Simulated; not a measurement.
# TiGa (P4/mmm): coupling and resistivity against added charge, part 3 of 4

Aim: follow the density of states, λ and the resistivity of TiGa (P4/mmm) as electrons are added or removed on a uniform background. The first relaxation steps of the session are not shown, so no cell shown is the starting entry, unless a step says so.

DFT PBEsol, scalar-relativistic, plane waves, PAW; PAW set soft_1.

So far, coupling constant λ: step 3 (resistivity: q 3×3×2, k 9×9×6, scattering 12×12×8) 0.338; step 4 (added electrons per cell -0.2) 0.364; step 5 (added electrons per cell 0.2) 0.356. Also resistivity at 300 K (μΩ cm): step 3 21; step 4 26.0; step 5 17.4. The relaxed cell has a = 2.773, c = 3.928 Å (conventional setting).

## 6. Coupling and resistivity: 0.4 holes added a cell on a uniform background

Added charge moves the Fermi level through the bands.

input.yaml reads:

```yaml
crystal:
  lattice:
    - [2.7728167024, 0.0, 0.0]
    - [0.0, 2.7728167024, 0.0]
    - [0.0, 0.0, 3.9276135018]
  atoms:
    - { symbol: Ti, position: [0.5, 0.5, 0.5] }
    - { symbol: Ga, position: [0.0, 0.0, 0.0] }
total_charge: 0.4
kpoints:
  mp_grid: { grid: [9, 9, 6] }
hamiltonian:
  xc: pbesol
  pseudopotentials: { kind: paw, paw: { folder: soft_1 }, xc_functional: pbe }
scf:
  occupations: { method: methfessel_paxton, width: 0.2 }
output:
  eigenvalues: true
phonons:
  method: dfpt
  qmesh: [3, 3, 2]
  temperatures: { t_max: 1000, t_step: 50 }
  qpath:
    path:
      - [[0.0, 0.0, 0.0], [0.0, 0.5, 0.0], [0.5, 0.5, 0.0], [0.0, 0.0, 0.0], [0.0, 0.0, 0.5], [0.0, 0.5, 0.5], [0.5, 0.5, 0.5], [0.0, 0.0, 0.5]]
      - [[0.0, 0.5, 0.0], [0.0, 0.5, 0.5]]
      - [[0.5, 0.5, 0.0], [0.5, 0.5, 0.5]]
    npoints: 10
  electrical_resistivity:
    mesh: [12, 12, 8]
    temperatures: [20.0, 50.0, 77.0, 100.0, 150.0, 200.0, 300.0, 400.0, 600.0, 800.0]
```

Launch:

```
dft run input.yaml --threads 4 --pin off --max-ram 12288MiB --backend cpu --events-out ev --progress --plain --runs-dir out
```

Numbers of over 12 decimals in the logs are rounded to 6 here.

The program printed:

```text
[...]
Crystal: 2 atoms, lattice volume = 30.198 Å³
Basis set: ecut = 420 eV, 593 PW (Γ), exchange–correlation on 40×40×54 points (8 copies of the dense FFT grid, shifted against one another)
Bands: 17, of which v1, the nominal top of the filled ones, is band 12 counted from 1 (11 counted from 0)
Symmetry: 16 space group operations
k-points: 60 of 486
[...]
SCF iter   1: F=—  HF=-6224.028889 eV  |F-HF|=—  |Δ(HF+E_count)|=         —  Δρ=7.23e-2  dr2=1.27e0  ethr=3.10e-3  ⟨swp⟩=4.3  Hψ=4068  notcnv=0
[...]
SCF iter  10: F=-6223.678601 eV  HF=-6223.678601 eV  |F-HF|=0.00e0  |Δ(HF+E_count)|=  1.73e-11  S|Δr|=    0.00e0  Δρ=8.39e-8  dr2=1.14e-12  ethr=1.00e-12  ⟨swp⟩=4.2  Hψ=4740  notcnv=0
SCF 1 converged in 10 iterations: F = -6223.678601 eV  dr2 = 1.14e-12
[...]
SCF iter   1: F=—  HF=-6224.028889 eV  |F-HF|=—  |Δ(HF+E_count)|=         —  Δρ=7.23e-2  dr2=1.27e0  ethr=3.10e-3  ⟨swp⟩=4.3  Hψ=4068  notcnv=0
[...]
SCF iter  10: F=-6223.678601 eV  HF=-6223.678601 eV  |F-HF|=1.82e-12  |Δ(HF+E_count)|=  1.73e-11  S|Δr|=    0.00e0  Δρ=8.41e-8  dr2=1.15e-12  ethr=1.00e-12  ⟨swp⟩=1.7  Hψ=2873  notcnv=0
SCF 2 converged in 10 iterations: F = -6223.678601 eV  dr2 = 1.15e-12
[...]
SCF converged after 10 iterations
[...]
Free energy (F): -6223.678601 eV
[...]
Internal energy: -6223.671807 eV  (E = F + TS)
E sigma→0 (E₀):  -6223.676903 eV
Entropy (-TS):   -0.006794 eV (-3.397 meV/atom)
Fermi energy:    13.658305 eV
[...]
--- Band table (eV; the first three rows and the last of 60) ---
  k-point 0: bands = [... 8 lower, -0.1955, 3.7492, 12.2133, 12.8890, 13.6935, 16.0571, 16.0571, 17.0821, ... 1 higher]
  k-point 1: bands = [... 8 lower, -0.1953, 4.0148, 11.1078, 12.9004, 14.0512, 15.8989, 15.8989, 17.0816, ... 1 higher]
  k-point 2: bands = [... 8 lower, -0.1948, 4.7032, 9.3856, 12.9235, 14.3514, 15.6189, 15.6189, 17.0804, ... 1 higher]
  k-point 59: bands = [... 8 lower, -0.0659, 10.6622, 11.0645, 11.3761, 14.5554, 15.9539, 17.4921, 17.7550, ... 1 higher]
[...]
ASR residual: 6.528e-5 → 0.000e0 eV/Å²; symmetrization residual: 2.188e-7 eV/Å²
  ASR residual per site (eV/Å²): 1.16e-5 6.53e-5
  Γ frequencies (cm⁻¹): 0.00 0.00 0.00 205.51 205.51 262.83
--- Phonons (arbitrary-q DFPT): 6 irreducible q on the 3×3×2 mesh ---
[...]
interpolated dispersion: 93 rows × 6 modes
[...]
--- Electrical resistivity: potentials and phonons of a 3×3×2 supercell ---
[...]
at the Fermi level of each mesh (of a tensor a third of its trace):
[...]
12×12×8                     0.9142              4.4505    0.3696    0.4621          20.058
          6×6×4                     0.7739              4.6169    0.3258    0.3853          20.802
  resistivity on the deck's mesh, µΩ·cm:
[...]
20.00     2.1128e-2              no     1.3581e-2     1.3581e-2     3.6224e-2       6.3328e-2         2.5477e-2
     50.00     8.4804e-1              no     5.2026e-1     5.2026e-1      1.5036e0        1.4213e0         8.1565e-1
     77.00      2.9344e0              no      1.8099e0      1.8099e0      5.1834e0        4.0178e0          2.6850e0
    100.00      5.3942e0              no      3.3467e0      3.3468e0      9.4892e0        6.7754e0          4.8669e0
    150.00      1.1408e1              no      7.1336e0      7.1336e0      1.9956e1        1.3193e1          1.0203e1
    200.00      1.7328e1              no      1.0871e1      1.0871e1      3.0242e1        1.9502e1          1.5482e1
    300.00      2.8377e1              no      1.7811e1      1.7811e1      4.9509e1        3.1438e1          2.5362e1
    400.00      3.8708e1              no      2.4249e1      2.4250e1      6.7626e1        4.2728e1          3.4601e1
    600.00      5.8127e1              no      3.6256e1      3.6256e1      1.0187e2        6.4132e1          5.1979e1
    800.00      7.6356e1              no      4.7503e1      4.7503e1      1.3406e2        8.4423e1          6.8349e1
[...]
vibrations of 18 cells: unjudged by the run; compare a larger repeat
[...]
```

The job ended after 1.9 min (4 threads of Arm Neoverse V2, shared host; peak memory 1.5 GiB; 7.2 min of CPU time).

This step gave:

```yaml
zero_point_energy: 0.07117 eV/cell
highest_frequency_solved_or_plainly_interpolated: 318.2 cm⁻¹
debye_temperature_second_moment: 371 K
resistivity_at_300_k: 28.38 μΩ cm, mean of the axes
coupling_constant_lambda: 0.3696
density_of_states_at_the_fermi_level: 0.9142 states/eV a spin and cell
log_mean_phonon_energy_omega_log: 20.06 meV
transport_coupling_constant_lambda_tr: 0.3965, 0.3965, 0.5933 (xx, yy, zz)
drude_plasma_energy: 4.874, 4.874, 3.452 eV (xx, yy, zz)
resistivity_times_mean_free_path: 8.073, 8.073, 14.57 × 10⁻¹⁶ Ω m² (xx, yy, zz)
second_moment_phonon_energy_omega: 23.85 meV, from the broadened α²F curve
coupling_lambda_by_branch: 0.115, 0.0377, 0.0366, 0.065, 0.0707, 0.0443 (branches by rank of frequency)
```

Some points of the scattering mesh along the symmetry lines, up to three branches each (those of largest λ), at most 39 rows; the frequencies are those of the scattering step, which can differ from the solved and plainly interpolated ones; single rows converge slowly. Mode couplings:

```csv
q1,q2,q3,branch,ħω (meV),λ_q,half width (meV)
0,0.5,0,4,23.43,0.117,0.184
0,0.5,0,5,27.83,0.113,0.252
0,0.5,0,6,34.71,0.183,0.634
0.4167,0.5,0,1,20.97,0.0346,0.0437
0.4167,0.5,0,2,21.13,0.0409,0.0525
0.4167,0.5,0,4,32.22,0.0293,0.0872
0.0833,0.0833,0,1,4.09,0.568,0.0273
0.0833,0.0833,0,3,9.48,0.103,0.0266
0.0833,0.0833,0,4,25.28,0.0464,0.0852
0,0,0.5,3,22.61,0.0055,0.00807
0,0,0.5,5,24.11,0.00862,0.0144
0,0,0.5,6,24.6,0.0879,0.153
0,0.5,0.5,1,13.09,0.0492,0.0242
0,0.5,0.5,4,21.04,0.0462,0.0588
0,0.5,0.5,5,33.9,0.0639,0.211
0.4167,0.5,0.5,1,21.83,0.0331,0.0452
0.4167,0.5,0.5,2,22.73,0.0426,0.0631
0.4167,0.5,0.5,4,26.76,0.135,0.277
0.0833,0.0833,0.5,1,15.08,0.0195,0.0127
0.0833,0.0833,0.5,3,19.47,0.0273,0.0298
0.0833,0.0833,0.5,5,26.01,0.0759,0.147
0,0.5,0.375,1,14.54,0.0653,0.0396
0,0.5,0.375,4,21.01,0.0435,0.0551
0,0.5,0.375,5,33.16,0.08,0.253
0.5,0.5,0.5,1,23.01,0.0242,0.0368
0.5,0.5,0.5,2,23.01,0.0242,0.0368
0.5,0.5,0.5,4,25.6,0.0839,0.158
```

By its own test the run is not converged in the mesh. λ = 0.370 and 28.4 μΩ cm at 300 K, against 0.338 and 21 in the neutral cell (+9.3 % and +35.1 %). The run's own test puts 16 % between its two finest meshes on the component of the resistivity at 300 K that moves most. By the run's own test λ moves by 12 % between its two finest scattering meshes.

## 7. Resistivity: 0.4 electrons added a cell on a uniform background

Added charge moves the Fermi level through the bands.

Changes to input.yaml since step 6:

```diff
@@ -8,3 +8,3 @@
     - { symbol: Ga, position: [0.0, 0.0, 0.0] }
-total_charge: 0.4
+total_charge: -0.4
 kpoints:
```

The program printed:

```text
[...]
Crystal: 2 atoms, lattice volume = 30.198 Å³
Basis set: ecut = 420 eV, 593 PW (Γ), exchange–correlation on 40×40×54 points (8 copies of the dense FFT grid, shifted against one another)
Bands: 17, of which v1, the nominal top of the filled ones, is band 13 counted from 1 (12 counted from 0)
Symmetry: 16 space group operations
k-points: 60 of 486
[...]
SCF iter   1: F=—  HF=-6213.986887 eV  |F-HF|=—  |Δ(HF+E_count)|=         —  Δρ=1.20e-1  dr2=4.29e0  ethr=3.10e-3  ⟨swp⟩=4.4  Hψ=4125  notcnv=0
[...]
SCF iter  10: F=-6212.488950 eV  HF=-6212.488950 eV  |F-HF|=1.00e-11  |Δ(HF+E_count)|=  2.45e-10  S|Δr|=    0.00e0  Δρ=1.95e-7  dr2=7.89e-12  ethr=1.00e-12  ⟨swp⟩=4.3  Hψ=4734  notcnv=0
the search or the solves at the SCF's close seem to have found levels that the self-consistency loop had missed (the run counts 1). By its estimate they hold under 1e-12 electrons; where the run keeps them, the occupations were computed again with them
SCF 1 converged in 10 iterations: F = -6212.488950 eV  dr2 = 7.89e-12
[...]
SCF iter   1: F=—  HF=-6213.986887 eV  |F-HF|=—  |Δ(HF+E_count)|=         —  Δρ=1.20e-1  dr2=4.29e0  ethr=3.10e-3  ⟨swp⟩=4.4  Hψ=4125  notcnv=0
[...]
SCF iter  10: F=-6212.488950 eV  HF=-6212.488950 eV  |F-HF|=8.19e-12  |Δ(HF+E_count)|=  2.46e-10  S|Δr|=    0.00e0  Δρ=1.95e-7  dr2=7.93e-12  ethr=1.00e-12  ⟨swp⟩=1.9  Hψ=3116  notcnv=0
SCF 2 converged in 10 iterations: F = -6212.488950 eV  dr2 = 7.93e-12
[...]
SCF converged after 10 iterations
[...]
Free energy (F): -6212.488950 eV
[...]
Internal energy: -6212.490292 eV  (E = F + TS)
E sigma→0 (E₀):  -6212.489285 eV
Entropy (-TS):   0.001341 eV (0.671 meV/atom)
Fermi energy:    14.455592 eV
[...]
--- Band table (eV; the first three rows and the last of 60) ---
  k-point 0: bands = [... 9 lower, 3.3561, 12.2646, 13.1781, 13.3452, 16.5113, 16.5113, 17.6165, 20.9480]
  k-point 1: bands = [... 9 lower, 3.6222, 10.9151, 13.1929, 14.0495, 16.3112, 16.3112, 17.6161, 22.0569]
  k-point 2: bands = [... 9 lower, 4.3078, 9.1181, 13.2229, 14.5589, 15.9709, 15.9709, 17.6151, 23.7996]
  k-point 59: bands = [... 9 lower, 10.4163, 11.0181, 11.2097, 14.2300, 16.3384, 17.6112, 17.8991, 18.6471]
[...]
ASR residual: 1.884e-4 → 0.000e0 eV/Å²; symmetrization residual: 1.535e-7 eV/Å²
  ASR residual per site (eV/Å²): 1.44e-5 1.88e-4
  Γ frequencies (cm⁻¹): 0.00 0.00 0.00 188.48 188.48 277.07
--- Phonons (arbitrary-q DFPT): 6 irreducible q on the 3×3×2 mesh ---
[...]
interpolated dispersion: 93 rows × 6 modes
[...]
--- Electrical resistivity: potentials and phonons of a 3×3×2 supercell ---
[...]
at the Fermi level of each mesh (of a tensor a third of its trace):
[...]
12×12×8                     0.5673              5.2951    0.3408    0.3922          19.593
          6×6×4                     0.6117              5.4039    0.3715    0.4223          19.437
  resistivity on the deck's mesh, µΩ·cm:
[...]
20.00     9.1765e-3              no     8.2465e-3     8.2465e-3     1.1037e-2       2.4557e-2         1.2157e-2
     50.00     4.7461e-1              no     3.7743e-1     3.7743e-1     6.6896e-1       7.6178e-1         4.8807e-1
     77.00      1.6165e0              no      1.2543e0      1.2543e0      2.3407e0        2.1590e0          1.5999e0
    100.00      2.8928e0              no      2.2479e0      2.2479e0      4.1826e0        3.5867e0          2.8374e0
    150.00      5.9285e0              no      4.6463e0      4.6463e0      8.4928e0        6.8457e0          5.7812e0
    200.00      8.9185e0              no      7.0234e0      7.0234e0      1.2709e1        1.0051e1          8.6854e0
    300.00      1.4585e1              no      1.1535e1      1.1535e1      2.0684e1        1.6210e1          1.4203e1
    400.00      1.9997e1              no      1.5870e1      1.5870e1      2.8251e1        2.2158e1          1.9488e1
    600.00      3.0460e1              no      2.4403e1      2.4403e1      4.2575e1        3.3747e1          2.9752e1
    800.00      4.0691e1              no      3.2999e1      3.2999e1      5.6075e1        4.5160e1          3.9844e1
[...]
vibrations of 18 cells: unjudged by the run; compare a larger repeat
[...]
```

Elapsed: 2.1 min, on 4 threads; peak memory 1.8 GiB; 8 min of CPU time.

Numbers from this step:

```
zero point energy                                 : 0.07141 eV/cell
highest frequency, solved or plainly interpolated : 328.7 cm⁻¹
Debye temperature (second moment)                 : 376 K
resistivity at 300 K                              : 14.58 μΩ cm, mean of the axes
coupling constant λ                               : 0.3408
density of states at the Fermi level              : 0.5673 states/eV a spin and cell
log mean phonon energy ħω_log                     : 19.59 meV
transport coupling constant λ_tr                  : 0.3381, 0.3381, 0.5005 (xx, yy, zz)
Drude plasma energy                               : 5.39, 5.39, 5.1 eV (xx, yy, zz)
resistivity times mean free path                  : 9.514, 9.514, 10.74 × 10⁻¹⁶ Ω m² (xx, yy, zz)
second-moment phonon energy ħω₂                   : 23.01 meV, from the broadened α²F curve
coupling λ by branch                              : 0.121, 0.0349, 0.0374, 0.0606, 0.0546, 0.0326 (branches by rank of frequency)
```

Resistivity, by row:

```
T (K)  ρ_xx (μΩ cm)      ρ_yy     ρ_zz  ρ by Ziman's lowest order, mean  ρ by relaxation times, mean  within 2 % of the coarser mesh
   20      0.008246  0.008246  0.01104                          0.02456                      0.01216                              no
   50        0.3774    0.3774    0.669                           0.7618                       0.4881                              no
   77         1.254     1.254    2.341                            2.159                          1.6                              no
  100         2.248     2.248    4.183                            3.587                        2.837                              no
  150         4.646     4.646    8.493                            6.846                        5.781                              no
  200         7.023     7.023    12.71                            10.05                        8.685                              no
  300         11.53     11.53    20.68                            16.21                         14.2                              no
  400         15.87     15.87    28.25                            22.16                        19.49                              no
  600          24.4      24.4    42.57                            33.75                        29.75                              no
  800            33        33    56.07                            45.16                        39.84                              no
```

By its own test the run is not converged in the mesh. λ = 0.341 and 14.6 μΩ cm at 300 K, against 0.338 and 21 in the neutral cell (+0.8 % and -30.6 %). The run's own test puts 49 % between its two finest meshes on the component of the resistivity at 300 K that moves most, more than that change; on the next coarser mesh the mean ρ changes by -11.8 % between the two runs, against -30.6 % on the finest. By the run's own test λ moves by 9 % between its two finest scattering meshes.

## 8. Electron–phonon run: 0.1 holes added a cell on a uniform background

Added charge moves the Fermi level through the bands.

Changes to input.yaml since step 7:

```diff
@@ -8,3 +8,3 @@
     - { symbol: Ga, position: [0.0, 0.0, 0.0] }
-total_charge: -0.4
+total_charge: 0.1
 kpoints:
```

The program printed:

```text
[...]
Crystal: 2 atoms, lattice volume = 30.198 Å³
Basis set: ecut = 420 eV, 593 PW (Γ), exchange–correlation on 40×40×54 points (8 copies of the dense FFT grid, shifted against one another)
Bands: 17, of which v1, the nominal top of the filled ones, is band 12 counted from 1 (11 counted from 0)
Symmetry: 16 space group operations
k-points: 60 of 486
[...]
SCF iter   1: F=—  HF=-6219.922599 eV  |F-HF|=—  |Δ(HF+E_count)|=         —  Δρ=4.97e-2  dr2=1.24e0  ethr=3.10e-3  ⟨swp⟩=4.3  Hψ=4101  notcnv=0
[...]
SCF iter   9: F=-6219.553439 eV  HF=-6219.553439 eV  |F-HF|=7.28e-12  |Δ(HF+E_count)|=  7.59e-10  S|Δr|=    0.00e0  Δρ=1.95e-7  dr2=9.66e-12  ethr=1.00e-12  ⟨swp⟩=4.4  Hψ=5039  notcnv=0
SCF 1 converged in 9 iterations: F = -6219.553439 eV  dr2 = 9.66e-12
[...]
SCF iter   1: F=—  HF=-6219.922599 eV  |F-HF|=—  |Δ(HF+E_count)|=         —  Δρ=4.97e-2  dr2=1.24e0  ethr=3.10e-3  ⟨swp⟩=4.3  Hψ=4101  notcnv=0
[...]
SCF iter   9: F=-6219.553439 eV  HF=-6219.553439 eV  |F-HF|=4.55e-12  |Δ(HF+E_count)|=  7.59e-10  S|Δr|=    0.00e0  Δρ=1.95e-7  dr2=9.67e-12  ethr=1.00e-12  ⟨swp⟩=2.0  Hψ=3318  notcnv=0
SCF 2 converged in 9 iterations: F = -6219.553439 eV  dr2 = 9.67e-12
[...]
SCF converged after 9 iterations
[...]
Free energy (F): -6219.553439 eV
[...]
Internal energy: -6219.552574 eV  (E = F + TS)
E sigma→0 (E₀):  -6219.553223 eV
Entropy (-TS):   -0.000864 eV (-0.432 meV/atom)
Fermi energy:    13.854722 eV
[...]
--- Band table (eV; the first three rows and the last of 60) ---
  k-point 0: bands = [... 8 lower, -0.3601, 3.5952, 12.2355, 13.0079, 13.5578, 16.2228, 16.2228, 17.2898, ... 1 higher]
  k-point 1: bands = [... 8 lower, -0.3599, 3.8607, 11.0400, 13.0206, 14.0434, 16.0502, 16.0502, 17.2893, ... 1 higher]
  k-point 2: bands = [... 8 lower, -0.3594, 4.5468, 9.2882, 13.0462, 14.4222, 15.7488, 15.7488, 17.2882, ... 1 higher]
  k-point 59: bands = [... 8 lower, -0.2290, 10.5677, 11.0591, 11.3129, 14.4295, 16.0893, 17.6626, 17.6925, ... 1 higher]
[...]
ASR residual: 6.458e-5 → 0.000e0 eV/Å²; symmetrization residual: 2.055e-7 eV/Å²
  ASR residual per site (eV/Å²): 1.28e-5 6.46e-5
  Γ frequencies (cm⁻¹): 0.00 0.00 0.00 202.68 202.68 263.79
--- Phonons (arbitrary-q DFPT): 6 irreducible q on the 3×3×2 mesh ---
[...]
interpolated dispersion: 93 rows × 6 modes
[...]
--- Electrical resistivity: potentials and phonons of a 3×3×2 supercell ---
[...]
at the Fermi level of each mesh (of a tensor a third of its trace):
[...]
12×12×8                     0.7179              4.6628    0.3385    0.4229          20.008
          6×6×4                     0.7595              4.9813    0.3731    0.4372          20.106
  resistivity on the deck's mesh, µΩ·cm:
[...]
20.00     1.2122e-2              no     7.9812e-3     7.9812e-3     2.0403e-2       4.7609e-2         1.6030e-2
     50.00     6.8338e-1              no     3.8495e-1     3.8495e-1      1.2802e0        1.2857e0         6.5575e-1
     77.00      2.4296e0              no      1.3619e0      1.3619e0      4.5650e0        3.5114e0          2.1794e0
    100.00      4.4475e0              no      2.5289e0      2.5289e0      8.2848e0        5.7955e0          3.9229e0
    150.00      9.3076e0              no      5.4238e0      5.4238e0      1.7075e1        1.1036e1          8.1291e0
    200.00      1.4091e1              no      8.3170e0      8.3170e0      2.5639e1        1.6203e1          1.2291e1
    300.00      2.3128e1              no      1.3803e1      1.3803e1      4.1777e1        2.6146e1          2.0180e1
    400.00      3.1745e1              no      1.9050e1      1.9050e1      5.7135e1        3.5748e1          2.7720e1
    600.00      4.8243e1              no      2.9245e1      2.9245e1      8.6241e1        5.4233e1          4.2243e1
    800.00      6.3827e1              no      3.9223e1      3.9223e1      1.1304e2        7.1748e1          5.6149e1
[...]
vibrations of 18 cells: unjudged by the run; compare a larger repeat
[...]
```

The job ended after 1.9 min (4 threads; peak memory 1.6 GiB).

This step gave:

```
zero point energy                                 : 0.07157 eV/cell
highest frequency, solved or plainly interpolated : 319.3 cm⁻¹
Debye temperature (second moment)                 : 375 K
resistivity at 300 K                              : 23.13 μΩ cm, mean of the axes
coupling constant λ                               : 0.3385
density of states at the Fermi level              : 0.7179 states/eV a spin and cell
log mean phonon energy ħω_log                     : 20.01 meV
transport coupling constant λ_tr                  : 0.3309, 0.3309, 0.6068 (xx, yy, zz)
Drude plasma energy                               : 5.062, 5.062, 3.738 eV (xx, yy, zz)
resistivity times mean free path                  : 8.612, 8.612, 14.97 × 10⁻¹⁶ Ω m² (xx, yy, zz)
second-moment phonon energy ħω₂                   : 23.61 meV, from the broadened α²F curve
coupling λ by branch                              : 0.112, 0.0333, 0.0358, 0.0657, 0.0565, 0.0354 (branches by rank of frequency)
```

Phonon-limited, linearised Boltzmann equation on a 12x12x8 mesh. The resistivity by temperature; values in μΩ cm:

```
temperature (K)  along x  along z
             20  0.00798   0.0204
             50    0.385     1.28
             77     1.36     4.57
            100     2.53     8.29
            150     5.42     17.1
            200     8.32     25.6
            300     13.8     41.8
            400     19.1     57.1
            600     29.2     86.2
            800     39.2      113
```

By its own test the run is not converged in the mesh. λ = 0.339 and 23.1 μΩ cm at 300 K, against 0.338 and 21 in the neutral cell (+0.1 % and +10.1 %). The run's own test puts 11 % between its two finest meshes on the component of the resistivity at 300 K that moves most, more than that change; on the next coarser mesh the mean ρ changes by +7.2 % between the two runs, against +10.1 % on the finest. By the run's own test λ moves by 10 % between its two finest scattering meshes.

(Continued in part 4 of 4.)

[Logs are printed without paths, hosts, clocks, repeated set-up lines and the standing remarks that a program may print on its own settings, such as how far it seeks lower states.]

[Hosts, paths, dates, database ids (printed as entryN), source tags and the programs' standing remarks are cut or masked in the printed files.]
